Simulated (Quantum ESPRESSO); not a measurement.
# Calculated records

Some values are withheld and marked by numbers in brackets.

```
! title: MgO (Periclase): modes at Γ and the response to a field
! method: DFT LDA, scalar-relativistic, plane waves, PseudoDojo norm-conserving pseudopotentials
! program: Quantum ESPRESSO 7.5
! settings of one run: cutoff 92 Ry, 8×8×8 k-mesh, fixed occupations, response threshold 1.00e-18, field response on, q point (0, 0, 0)
! notes: The database entry behind the starting cell differs from later determinations by our own check (about 0.1 % long). These are harmonic frequencies at zero temperature: anharmonic shifts and linewidths and thermal expansion are left out.
! space group after relaxation: Fm-3m
! volume per atom: 9.00 Å³
! gap on the k-mesh: 5.06 eV
! highest optical zone-centre mode (no LO-TO term): 409.1 cm⁻¹
! highest mode moved by the LO-TO term: [1]
! mean high-frequency dielectric constant: 3.17
! largest Born charge in size (third of the trace): 1.97 e
! mean static dielectric constant: 9.75
! imaginary optical modes at the zone centre (no q mesh in this session): none
CELL_PARAMETERS angstrom
-2.08016 0.00000 2.08016
0.00000 2.08016 2.08016
-2.08016 2.08016 0.00000
ATOMIC_POSITIONS crystal
Mg 0.00000 0.00000 0.00000
O 0.50000 0.50000 0.50000
```

Fill in the bracketed values.

[1] highest mode moved by the LO-TO term (MgO (Periclase)): 717.4 cm⁻¹. Along the directions run, the highest mode that the macroscopic field moves lies at 717 cm⁻¹.

Measured cost of this study's runs, whether or not they are used above (LDA, MgO, 2 atoms, k-mesh 8×8×8), on shared hosts:

| program | run | cutoff | hardware | runs | wall time |
| --- | --- | --- | --- | --- | --- |
| Quantum ESPRESSO's pw.x | SCF | 92 Ry | 4 MPI ranks of Arm Neoverse V1 | 2 | 3 to 3.8 s each |
| Quantum ESPRESSO's pw.x | cell relaxation | 110 Ry | 4 MPI ranks of Arm Neoverse V1 | 1 | 17 s |
| Quantum ESPRESSO's ph.x | phonons by linear response | 92 Ry | 4 MPI ranks of Arm Neoverse V1 | 1 | 57 s |
| Quantum ESPRESSO's dynmat.x | zone-centre modes, IR and Raman | 92 Ry | 1 thread of Arm Neoverse V1 | 2 | 0.45 s each |

Each time is that of one step. Some steps read the files of earlier runs, which need not all be listed here.

[Host names and launcher messages were left out of these logs when they were recorded.]

[Logs are printed without paths, hosts, clocks, repeated set-up lines and the standing remarks that a program may print on its own settings, such as how far it seeks lower states.]

[Hosts, paths, dates, database ids (printed as entryN), source tags and the programs' standing remarks are cut or masked in the printed files.]
